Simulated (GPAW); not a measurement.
**How TlBr absorbs and reflects light**

Wanted: where TlBr starts to absorb, how strongly, and its refractive index.

Calculated with GPAW 26.7.0; DFT, PBE, plane-wave PAW (GPAW data sets), scalar-relativistic, RPA, optical limit.

Report form: the programs' logs are mostly left out.

## 1. Set-up

The structure is cubic, space group Pm-3m (No. 221). The conventional cell has a = 3.980 Å, b = 3.980 Å, c = 3.980 Å, α = 90.00°, β = 90.00°, γ = 90.00°. Tl has 8 Br at 3.45 Å nearest. Nearest to Br lie 8 Tl at 3.45 Å. Farther neighbours and most contacts between anions are not listed.

## 2. Ground state

First the ground state: is it a metal or has it a gap?

This step: DFT, PBE, plane-wave PAW (GPAW data sets), scalar-relativistic, ground state (GPAW 26.7.0).

Contents of gs.py:

```python
from ase import Atoms
from ase.dft.bandgap import bandgap
from gpaw import GPAW, PW, FermiDirac

atoms = Atoms(['Tl', 'Br'],
              cell=[[3.980000000000, 0.000000000000, 0.000000000000],
                    [0.000000000000, 3.980000000000, 0.000000000000],
                    [0.000000000000, 0.000000000000, 3.980000000000]],
              scaled_positions=[[0.000000000000, 0.000000000000, 0.000000000000],
                                [0.500000000000, 0.500000000000, 0.500000000000]],
              pbc=[True, True, True])
atoms.calc = GPAW(mode=PW(500), xc='PBE', kpts={'size': (6, 6, 6), 'gamma': True},
                  occupations=FermiDirac(0.05), maxiter=150, txt='gs.txt')
print('energy (eV)', atoms.get_potential_energy())
print('Fermi level (eV)', atoms.calc.get_fermi_level())
print('valence electrons', atoms.calc.get_number_of_electrons())
print('gap (eV)', bandgap(atoms.calc, output=None)[0])
print('direct gap (eV)', bandgap(atoms.calc, direct=True, output=None)[0])
atoms.calc.write('gs.gpw')
```

Command:

```console
> OMP_NUM_THREADS=1 python gs.py
```

Elapsed: 6.2 s, on 1 thread of Arm Neoverse V2, shared host; peak memory 0.14 GiB.

This step gave:

```
energy                 : -5.754 eV
Fermi energy           : 4.071 eV
gap on the k-mesh      : 1.810 eV
direct gap on the mesh : 1.810 eV
electrons              : 20
```

There is a gap, 1.81 eV on this mesh (points off the mesh can give less), so no carriers' term is needed.

## 3. Bands for the response

The response needs many more empty bands than the density does.

This step: DFT, PBE, plane-wave PAW (GPAW data sets), scalar-relativistic, bands at fixed density (GPAW 26.7.0).

Contents of nscf.py:

```python
from ase.dft.bandgap import bandgap
from gpaw import GPAW, FermiDirac

calc = GPAW('gs.gpw').fixed_density(kpts={'size': (9, 9, 9), 'gamma': True}, nbands=46, convergence={'bands': 40},
                                    occupations=FermiDirac(0.001), txt='nscf.txt')
print('gap (eV)', bandgap(calc, output=None)[0])
print('direct gap (eV)', bandgap(calc, direct=True, output=None)[0])
print('top band over the Fermi level (eV)', min(calc.get_eigenvalues(kpt=k)[39] for k in range(len(calc.get_ibz_k_points()))) - calc.get_fermi_level())
calc.write('full.gpw', mode='all')
```

Command:

```console
> OMP_NUM_THREADS=1 python nscf.py
```

Run time: 53 s. Hardware: 1 thread; peak memory 0.19 GiB.

Numbers from this step:

- gap on the k-mesh: 2.091 eV
- direct gap on the mesh: 2.091 eV

## 4. Dielectric function, RPA

Transitions between filled and empty bands, summed over the zone, give the optical response, so mesh, band count and broadening shape it.

The induced potential is part of this response.

This step: DFT, PBE, plane-wave PAW (GPAW data sets), scalar-relativistic, RPA, optical limit (GPAW 26.7.0).

Contents of df.py:

```python
from gpaw.response.df import DielectricFunction

df = DielectricFunction('full.gpw', frequencies={'type': 'nonlinear', 'domega0': 0.03, 'omega2': 8},
                        ecut=50,
                        eta=0.15,
                        nbands=40,
                        txt='df.txt')
for direction in ['x']:
    df.get_dielectric_function(xc='RPA', direction=direction, filename=f'df_{direction}.csv')
```

Command:

```console
> OMP_NUM_THREADS=1 python df.py
```

Elapsed: 7.2 s, on 1 thread; peak memory 0.29 GiB.

Read-outs, printed or worked out from the files:

- electronic dielectric constant ε∞, mean over x, y and z (by symmetry where fewer were run): 5.627
- main peak of Im epsilon, first axis: 4.835 eV

Some rows of df_x.csv (energy; Re and Im without local fields; Re and Im with them):

```text
0.000000, 6.489557, 0.000000, 5.626977, 0.000000
0.429336, 6.538270, 0.034801, 5.668467, 0.029658
0.878195, 6.703509, 0.078784, 5.809440, 0.067326
1.347938, 7.046857, 0.151336, 6.103633, 0.130178
1.840057, 7.764381, 0.388979, 6.724546, 0.340816
2.356191, 8.703353, 1.007203, 7.519015, 0.886438
2.898142, 8.844621, 2.442288, 7.531194, 2.191495
3.467895, 9.782090, 4.377528, 8.200096, 3.748649
4.067647, 9.336241, 8.615862, 7.766908, 7.107807
4.699832, 6.373025, 12.592222, 5.757631, 9.715480
5.367152, -0.069815, 8.599570, 0.244880, 7.074038
6.072622, -0.988086, 5.827593, -0.489052, 4.807441
6.819608, -1.047945, 3.913125, -0.778215, 3.385419
7.611886, -0.896732, 2.460560, -0.979784, 2.098923
8.453705, 0.143785, 3.157670, 0.773004, 2.055282
9.349861, 0.386517, 2.943555, 0.631291, 1.869964
10.305790, -0.992096, 1.538229, -0.564056, 1.600188
11.327680, 0.058414, 1.372715, 0.351479, 1.155501
12.422601, 0.419109, 1.374536, 0.563338, 0.912489
13.598673, -0.050125, 1.868984, 0.705118, 1.399655
```

Values under the direct gap are tails of Lorentzian lines. Im ε, E ∥ x against photon energy; read off at these points:

```csv
photon energy (eV),"Im ε, E ∥ x"
0.00,0
0.50,0.0349
1.00,0.0802
1.50,0.164
2.00,0.622
2.50,1.59
3.00,2.47
3.50,3.93
4.00,6.50
4.50,7.70
4.84,10.9
5.00,9.68
5.50,7.01
6.00,4.59
6.50,3.92
7.00,3.32
7.50,2.33
8.00,1.26
8.50,2.14
9.00,1.90
9.50,2.29
10.00,2.07
10.50,1.05
11.00,1.20
11.50,1.23
12.00,0.956
12.50,0.953
13.00,0.939
13.50,1.31
```

Table of Re ε, E ∥ x by photon energy:

photon energy (eV), Re ε, E ∥ x and a bar from the least value:
```
      0.0       5.63 ######################
      0.5       5.68 ######################
      1.0       5.87 ######################
      1.5       6.25 ########################
      2.0       6.98 ##########################
      2.5       7.95 #############################
      3.0       7.83 #############################
      3.5       8.17 ##############################
      4.0       8.23 ##############################
      4.5       5.79 ######################
      5.0       0.75 ######
      5.5      -0.68 #
      6.0      -0.41 ##
      6.5      -0.10 ###
      7.0      -0.42 ##
      7.5      -1.03 
      8.0      -0.09 ###
      8.5       0.69 ######
      9.0       0.43 #####
      9.5       0.59 #####
     10.0       0.16 ####
     10.5      -0.22 ###
     11.0       0.29 ####
     11.5       0.46 #####
     12.0       0.20 ####
     12.5       0.59 #####
     13.0       0.65 #####
     13.5       0.80 ######
```

Values under the direct gap are tails of Lorentzian lines. The Im ε, E ∥ x by photon energy; read off at these points:

```csv
photon energy (eV),without local fields,with local fields
0.00,0,0
0.50,0.0410,0.0349
1.00,0.0937,0.0802
1.50,0.190,0.164
2.00,0.702,0.622
2.50,1.80,1.59
3.00,2.79,2.47
3.50,4.59,3.93
4.00,7.89,6.50
4.50,9.75,7.70
4.79,13.5,10.7
4.84,13.4,10.9
5.00,11.5,9.68
5.50,8.16,7.01
6.00,5.65,4.59
6.50,4.83,3.92
7.00,3.95,3.32
7.50,2.65,2.33
8.00,1.94,1.26
8.50,3.02,2.14
9.00,2.61,1.90
9.50,3.29,2.29
10.00,2.53,2.07
10.50,1.13,1.05
11.00,1.47,1.20
11.50,1.33,1.23
12.00,1.32,0.956
12.50,1.41,0.953
13.00,1.36,0.939
13.50,1.95,1.31
```

Table of refractive index n and extinction k by photon energy:

```csv
photon energy (eV),n,k
0.0,2.37,0
0.5,2.38,0.00732
1.0,2.42,0.0165
1.5,2.50,0.0328
2.0,2.64,0.118
2.5,2.83,0.281
3.0,2.83,0.436
3.5,2.94,0.669
4.0,3.06,1.06
4.5,2.78,1.39
5.0,2.29,2.12
5.5,1.78,1.97
6.0,1.45,1.58
6.5,1.38,1.42
7.0,1.21,1.37
7.5,0.872,1.34
8.0,0.767,0.823
8.5,1.21,0.882
9.0,1.09,0.872
9.5,1.21,0.942
10.0,1.06,0.979
10.5,0.655,0.805
11.0,0.876,0.688
11.5,0.943,0.651
12.0,0.769,0.622
12.5,0.924,0.516
13.0,0.945,0.497
13.5,1.08,0.608
```

The loss function −Im 1/ε at q → 0, E ∥ x has structure finer than the step of the table below, so its rows give means over 0.25 eV, whole bins alone (the curve runs from 0 to 14.0 eV). Peaks (eV: height): 8.087: 0.810, 10.591: 0.999, 12.023: 1.01.

Values under the direct gap are tails of Lorentzian lines. The loss function −Im 1/ε at q → 0, E ∥ x by energy loss; means over each step:

```csv
energy loss (eV),"loss function −Im 1/ε at q → 0, E ∥ x"
0.25,5.3e-4
0.50,0.00108
0.75,0.00167
1.00,0.00233
1.25,0.00313
1.50,0.00423
1.75,0.00631
2.00,0.0127
2.25,0.0152
2.50,0.0250
2.75,0.0363
3.00,0.0380
3.25,0.0446
3.50,0.0477
3.75,0.0540
4.00,0.0600
4.25,0.0761
4.50,0.0818
4.75,0.0799
5.00,0.103
5.25,0.136
5.50,0.144
5.75,0.180
6.00,0.212
6.25,0.240
6.50,0.259
6.75,0.265
7.00,0.294
7.25,0.289
7.50,0.357
7.75,0.504
8.00,0.764
8.25,0.589
8.50,0.430
8.75,0.488
9.00,0.507
9.25,0.499
9.50,0.423
9.75,0.482
10.00,0.485
10.25,0.523
10.50,0.873
10.75,0.873
11.00,0.785
11.25,0.787
11.50,0.717
11.75,0.749
12.00,0.978
12.25,0.920
12.50,0.773
12.75,0.746
13.00,0.709
13.25,0.590
13.50,0.561
13.75,0.629
```

At chosen wavelengths:

```csv
wavelength (nm),n,k,R (%),1/α
1550,2.40,0.012,17.0,9.9 µm
1064,2.44,0.021,17.6,4.1 µm
532,2.73,0.153,21.6,277 nm
450,2.74,0.385,22.5,93 nm
405,2.85,0.489,24.3,66 nm
308,3.05,1.107,30.8,22 nm
248,2.29,2.117,40.2,9.3 nm
```

Below the direct gap, k and the depth come from the tails of the Lorentzian lines, not from transitions.

## 5. Outcome

| Item | Value |
| --- | --- |
| electronic dielectric constant ε∞, mean over x, y and z (by symmetry where fewer were run) (RPA) | 5.63 |
| main peak of Im epsilon, first axis | 4.84 eV |

What this shows: At this level (PBE, RPA) TlBr has ε∞ = 5.63 and n = 2.40 at 1550 nm, and Im ε peaks at 4.8 eV. On the mesh the gap is 2.09 eV and the least direct gap 2.09 eV. Local fields change the static value along x from 6.49 to 5.63 (-13 %). Distinct maxima of Im ε, read by a parabola through the highest points, lie at 4.84 eV (11), 6.59 eV (4.1) and 9.58 eV (2.4). Excitons and phonon-assisted transitions are missing; PBE gaps are as a rule too small, which pulls the onset down and ε∞ up, while the missing spin-orbit coupling works the other way with such heavy atoms. Spin-orbit coupling is left out although heavy atoms are present. The sum runs over mesh points, so small or evenly spaced maxima can still be ripples of the mesh.

[Machine, clock and banner lines and Python warnings are left out of the logs.]

[Logs are printed without paths, hosts, clocks, repeated set-up lines and the standing remarks that a program may print on its own settings, such as how far it seeks lower states.]

[Hosts, paths, dates, database ids (printed as entryN), source tags and the programs' standing remarks are cut or masked in the printed files.]
